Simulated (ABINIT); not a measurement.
# RbBr (Pm-3m): G0W0 in ABINIT against the wavefunction cutoff in GW, part 2 of 2

Wanted: the cheapest wavefunction cutoff in GW that holds the gap of RbBr (Pm-3m).

ABINIT 10.8.3; LDA and many-body steps on it, plane waves. Known limits of the many-body steps: not at the basis limit; no spin-orbit coupling; coarse k mesh.

So far. Step 2 (Screening, 4×4×4 mesh, 36 bands, screening to 106.1 eV): Local fields lower ε∞ by 16 %. On a Γ-centred mesh this coarse the value itself is usually too large, while a short band sum pulls it down. Step 5 (9 Ha): The gap on the mesh goes from 3.67 eV to 6.09 eV, a correction of +2.42 eV.

**6. Screening, 4×4×4 mesh, 36 bands, screening to 106.1 eV**

This step: RPA screening on LDA, plane waves, norm-conserving pseudopotentials.

Input file run.abi:

```
acell 3*1.0 Angstrom
rprim 
  4.126077300000 0.000000000000 0.000000000000
  0.000000000000 4.126077300000 0.000000000000
  0.000000000000 0.000000000000 4.126077300000
ntypat 2
znucl 37 35
natom 2
typat 1 2
xred 
  0.000000000000 0.000000000000 0.000000000000
  0.500000000000 0.500000000000 0.500000000000
pp_dirpath "pseudos"
pseudos "Rb.upf, Br.upf"
ecut 18
ngkpt 4 4 4
nshiftk 1
shiftk 0 0 0
kptopt 1
chksymbreak 0
istwfk *1
occopt 1
irdwfk 1
optdriver 3
nband 36
ecuteps 3.9
inclvkb 2
awtr 1
symchi 1
ecutwfn 13.5
indata_prefix "in"
outdata_prefix "out"
tmpdata_prefix "tmp"
```

Launch:

```console
> OMP_NUM_THREADS=1 mpirun -n 4 abinit run.abi > log
```

Output:

```text
.Version 10.8.3 of ABINIT. v10.8.2 released Aug 2026.

 Symmetries : space group Pm -3 m (#221); Bravais cP (primitive cubic)
[... echo of the input left out ...]
== DATASET  1 ==================================================================
-   mpi_nproc: 4, omp_nthreads: 1 (-1 if OMP is not activated)

--- !DatasetInfo
iteration_state: {dtset: 1, }
dimensions: {natom: 2, nkpt: 10, mband: 36, nsppol: 1, nspinor: 1, nspden: 1, mpw: 1141, }
cutoff_energies: {ecut:  13.5, pawecutdg:  -1.0, }
[...]
--------------------------------------------------------------------------------
[... chi0 elements left out ...]
 For q-point:  0.000010 0.000020 0.000030
  dielectric constant =   2.8654
  dielectric constant without local fields =   3.3974

  Average fulfillment of the sum rule on Im[epsilon] for q-point    1 :     54.02  [%]
[... wings left out ...]
  q-point number  2        q = ( 0.250000, 0.000000, 0.000000) [r.l.u.]
--------------------------------------------------------------------------------
[... chi0 elements left out ...]
  Average fulfillment of the sum rule on Im[epsilon] for q-point    2 :     80.51  [%]

 [... 8 further q-points ...]
```

The job ended after 4 s (4 MPI ranks of Arm Neoverse V2, shared host; peak memory 0.34 GiB; 16 s of CPU time).

Numbers from this step:

| Property | Result |
| --- | --- |
| ε∞ with local fields, on this mesh, along the program's q direction | 2.865 |
| the same without local fields | 3.397 |
| plasma frequency | 17.72 eV |
| plane waves in the screening matrix | 179 |

**7. 13.5 Ha**

This step: G0W0 on LDA, plane waves, norm-conserving pseudopotentials.

run.abi, as its differences from that of step 6:

```diff
@@ -23,8 +23,17 @@
 irdwfk 1
-optdriver 3
+optdriver 4
 nband 36
+gwcalctyp 0
+ecutsigx 13.5
+symsigma 1
+nkptgw 2
+kptgw 
+  0.5000000000 0.5000000000 0.0000000000
+  0.0000000000 0.0000000000 0.0000000000
+bdgw 
+  6 10
+  6 11
 ecuteps 3.9
-inclvkb 2
-awtr 1
-symchi 1
+irdscr 1
+ppmodel 1
 ecutwfn 13.5
```

Output:

```text
.Version 10.8.3 of ABINIT. v10.8.2 released Aug 2026.

 Symmetries : space group Pm -3 m (#221); Bravais cP (primitive cubic)
[... echo of the input left out ...]
== DATASET  1 ==================================================================
-   mpi_nproc: 4, omp_nthreads: 1 (-1 if OMP is not activated)

--- !DatasetInfo
iteration_state: {dtset: 1, }
dimensions: {natom: 2, nkpt: 10, mband: 36, nsppol: 1, nspinor: 1, nspden: 1, mpw: 1141, }
cutoff_energies: {ecut:  13.5, pawecutdg:  -1.0, }
[...]
Band     E0 <VxcDFT>   SigX SigC(E0)      Z dSigC/dE  Sig(E)    E-E0       E
[...]
10   5.256  -7.801  -3.306  -2.666   0.860  -0.163  -6.229   1.573   6.829
       11   5.256  -7.801  -3.306  -2.666   0.860  -0.163  -6.229   1.573   6.829

== END DATASET(S) ==============================================================
================================================================================

 -outvars: echo values of variables after computation  --------
           etotal      0.0000000000E+00
            nband          36
             nkpt          10
          spgroup         221
 [... the other variables as echoed above ...]

 Calculation completed.
```

Run time: 3.6 s. Hardware: 4 MPI ranks; peak memory 0.39 GiB.

Numbers from this step:

- G0W0 gap on the points computed: 6.079 eV
- starting gap on the mesh: 3.673 eV
- k of the valence top: 0.5, 0.5, 0
- k of the conduction bottom: 0, 0, 0
- least direct G0W0 gap on the computed points: 6.261 eV

Against the run before, the gap moves by −0.012 eV.

**8. Screening, 4×4×4 mesh, 36 bands, screening to 106.1 eV**

This step: RPA screening on LDA, plane waves, norm-conserving pseudopotentials.

run.abi, as its differences from that of step 7:

```diff
@@ -23,18 +23,8 @@
 irdwfk 1
-optdriver 4
+optdriver 3
 nband 36
-gwcalctyp 0
-ecutsigx 13.5
-symsigma 1
-nkptgw 2
-kptgw 
-  0.5000000000 0.5000000000 0.0000000000
-  0.0000000000 0.0000000000 0.0000000000
-bdgw 
-  6 10
-  6 11
 ecuteps 3.9
-irdscr 1
-ppmodel 1
-ecutwfn 13.5
+inclvkb 2
+awtr 1
+symchi 1
 indata_prefix "in"
```

Output:

```text
.Version 10.8.3 of ABINIT. v10.8.2 released Aug 2026.

 Symmetries : space group Pm -3 m (#221); Bravais cP (primitive cubic)
[... echo of the input left out ...]
== DATASET  1 ==================================================================
-   mpi_nproc: 4, omp_nthreads: 1 (-1 if OMP is not activated)

--- !DatasetInfo
iteration_state: {dtset: 1, }
dimensions: {natom: 2, nkpt: 10, mband: 36, nsppol: 1, nspinor: 1, nspden: 1, mpw: 1750, }
cutoff_energies: {ecut:  18.0, pawecutdg:  -1.0, }
[...]
--------------------------------------------------------------------------------
[... chi0 elements left out ...]
 For q-point:  0.000010 0.000020 0.000030
  dielectric constant =   2.8649
  dielectric constant without local fields =   3.3957

  Average fulfillment of the sum rule on Im[epsilon] for q-point    1 :     54.02  [%]
[... wings left out ...]
  q-point number  2        q = ( 0.250000, 0.000000, 0.000000) [r.l.u.]
--------------------------------------------------------------------------------
[... chi0 elements left out ...]
  Average fulfillment of the sum rule on Im[epsilon] for q-point    2 :     80.51  [%]

 [... 8 further q-points ...]
```

Run time: 6 s. Hardware: 4 MPI ranks; peak memory 0.43 GiB.

This step gave:

- ε∞ with local fields, on this mesh, along the program's q direction: 2.865
- the same without local fields: 3.396
- plasma frequency: 17.72 eV
- plane waves in the screening matrix: 179

**9. 18 Ha**

This step: G0W0 on LDA, plane waves, norm-conserving pseudopotentials.

run.abi, as its differences from that of step 8:

```diff
@@ -23,8 +23,17 @@
 irdwfk 1
-optdriver 3
+optdriver 4
 nband 36
+gwcalctyp 0
+ecutsigx 18
+symsigma 1
+nkptgw 2
+kptgw 
+  0.5000000000 0.5000000000 0.0000000000
+  0.0000000000 0.0000000000 0.0000000000
+bdgw 
+  6 10
+  6 11
 ecuteps 3.9
-inclvkb 2
-awtr 1
-symchi 1
+irdscr 1
+ppmodel 1
 indata_prefix "in"
```

Output:

```text
.Version 10.8.3 of ABINIT. v10.8.2 released Aug 2026.

 Symmetries : space group Pm -3 m (#221); Bravais cP (primitive cubic)
[... echo of the input left out ...]
== DATASET  1 ==================================================================
-   mpi_nproc: 4, omp_nthreads: 1 (-1 if OMP is not activated)

--- !DatasetInfo
iteration_state: {dtset: 1, }
dimensions: {natom: 2, nkpt: 10, mband: 36, nsppol: 1, nspinor: 1, nspden: 1, mpw: 1750, }
cutoff_energies: {ecut:  18.0, pawecutdg:  -1.0, }
[...]
Band     E0 <VxcDFT>   SigX SigC(E0)      Z dSigC/dE  Sig(E)    E-E0       E
[...]
10   5.256  -7.801  -3.306  -2.666   0.860  -0.163  -6.229   1.572   6.828
       11   5.256  -7.801  -3.306  -2.666   0.860  -0.163  -6.229   1.572   6.828

== END DATASET(S) ==============================================================
================================================================================

 -outvars: echo values of variables after computation  --------
           etotal      0.0000000000E+00
            nband          36
             nkpt          10
          spgroup         221
 [... the other variables as echoed above ...]

 Calculation completed.
```

Wall time 3.9 s (4 MPI ranks); peak memory 0.45 GiB; 15 s of CPU time.

Numbers from this step:

```
G0W0 gap on the points computed              : 6.076 eV
starting gap on the mesh                     : 3.673 eV
k of the valence top                         : 0.5, 0.5, 0
k of the conduction bottom                   : 0, 0, 0
least direct G0W0 gap on the computed points : 6.258 eV
```

Against the run before, the gap moves by −0.003 eV.

**10. Side by side**

Times are wall times on 4 MPI ranks of Arm Neoverse V2, shared host, good to a factor of about two. A run's time includes the screening step that it read.

| run | mesh | bands | screening cutoff (eV) | DFT gap (eV) | gap on the mesh (eV) | direct (eV) | ε∞ used | time |
| --- | --- | --- | --- | --- | --- | --- | --- | --- |
| 5.4 Ha | 4×4×4 | 36 | 106.1 | 3.673 | 6.041 | 6.219 | 2.85 | 6.8 s |
| 9 Ha | 4×4×4 | 36 | 106.1 | 3.673 | 6.091 | 6.273 | 2.86 | 7.9 s |
| 13.5 Ha | 4×4×4 | 36 | 106.1 | 3.673 | 6.079 | 6.261 | 2.87 | 7.6 s |
| 18 Ha | 4×4×4 | 36 | 106.1 | 3.673 | 6.076 | 6.258 | 2.86 | 9.8 s |

**11. Outcome**

```yaml
5p4_ha: 6.041 eV
9_ha: 6.091 eV
13p5_ha: 6.079 eV
18_ha: 6.076 eV
known_limits: not at the basis limit; no spin-orbit coupling; coarse k mesh
```

The setting moved: wavefunction cutoff in GW. From 5.4 Ha to 18 Ha the gap moves by +0.04 eV. It holds to 0.03 eV from 9 Ha on. Bands and screening cutoff are coupled, so a series along one setting does not show full convergence. The exchange cutoff follows the wavefunction cutoff here. Bands and cutoff are finite, so the gap is not at the basis limit. The miss can reach some tenths of an eV and take either sign; the mesh is an error of its own. In the G0W0 runs levels were corrected at 2 k points alone, so a gap called «on the mesh» is the least over those, and an edge elsewhere would be missed. The 4×4×4 mesh is coarse for this cell, which bears on the long-range parts of exchange and screening. The many-body steps are scalar-relativistic: spin-orbit coupling is not in them.

[Paths, hosts, dates, memory and timing lines, banners, echoed tables and standing remarks are left out of the program output.]

[Logs are printed without paths, hosts, clocks, repeated set-up lines and the standing remarks that a program may print on its own settings, such as how far it seeks lower states.]

[Runs of the session that timed out or met a known fault of the program may be left out.]

[Hosts, paths, dates, database ids (printed as entryN), source tags and the programs' standing remarks are cut or masked in the printed files.]

[G0W0 gaps are taken among the corrected bands and points alone; a level outside them can change the order at an edge.]

[Where the unnamed code stands beside ABINIT at settings called matched, ABINIT's density can come from a denser mesh and the files from another edition; pairs whose starting gaps differed by over 0.03 eV were left out, so agreement reads better than it is.]
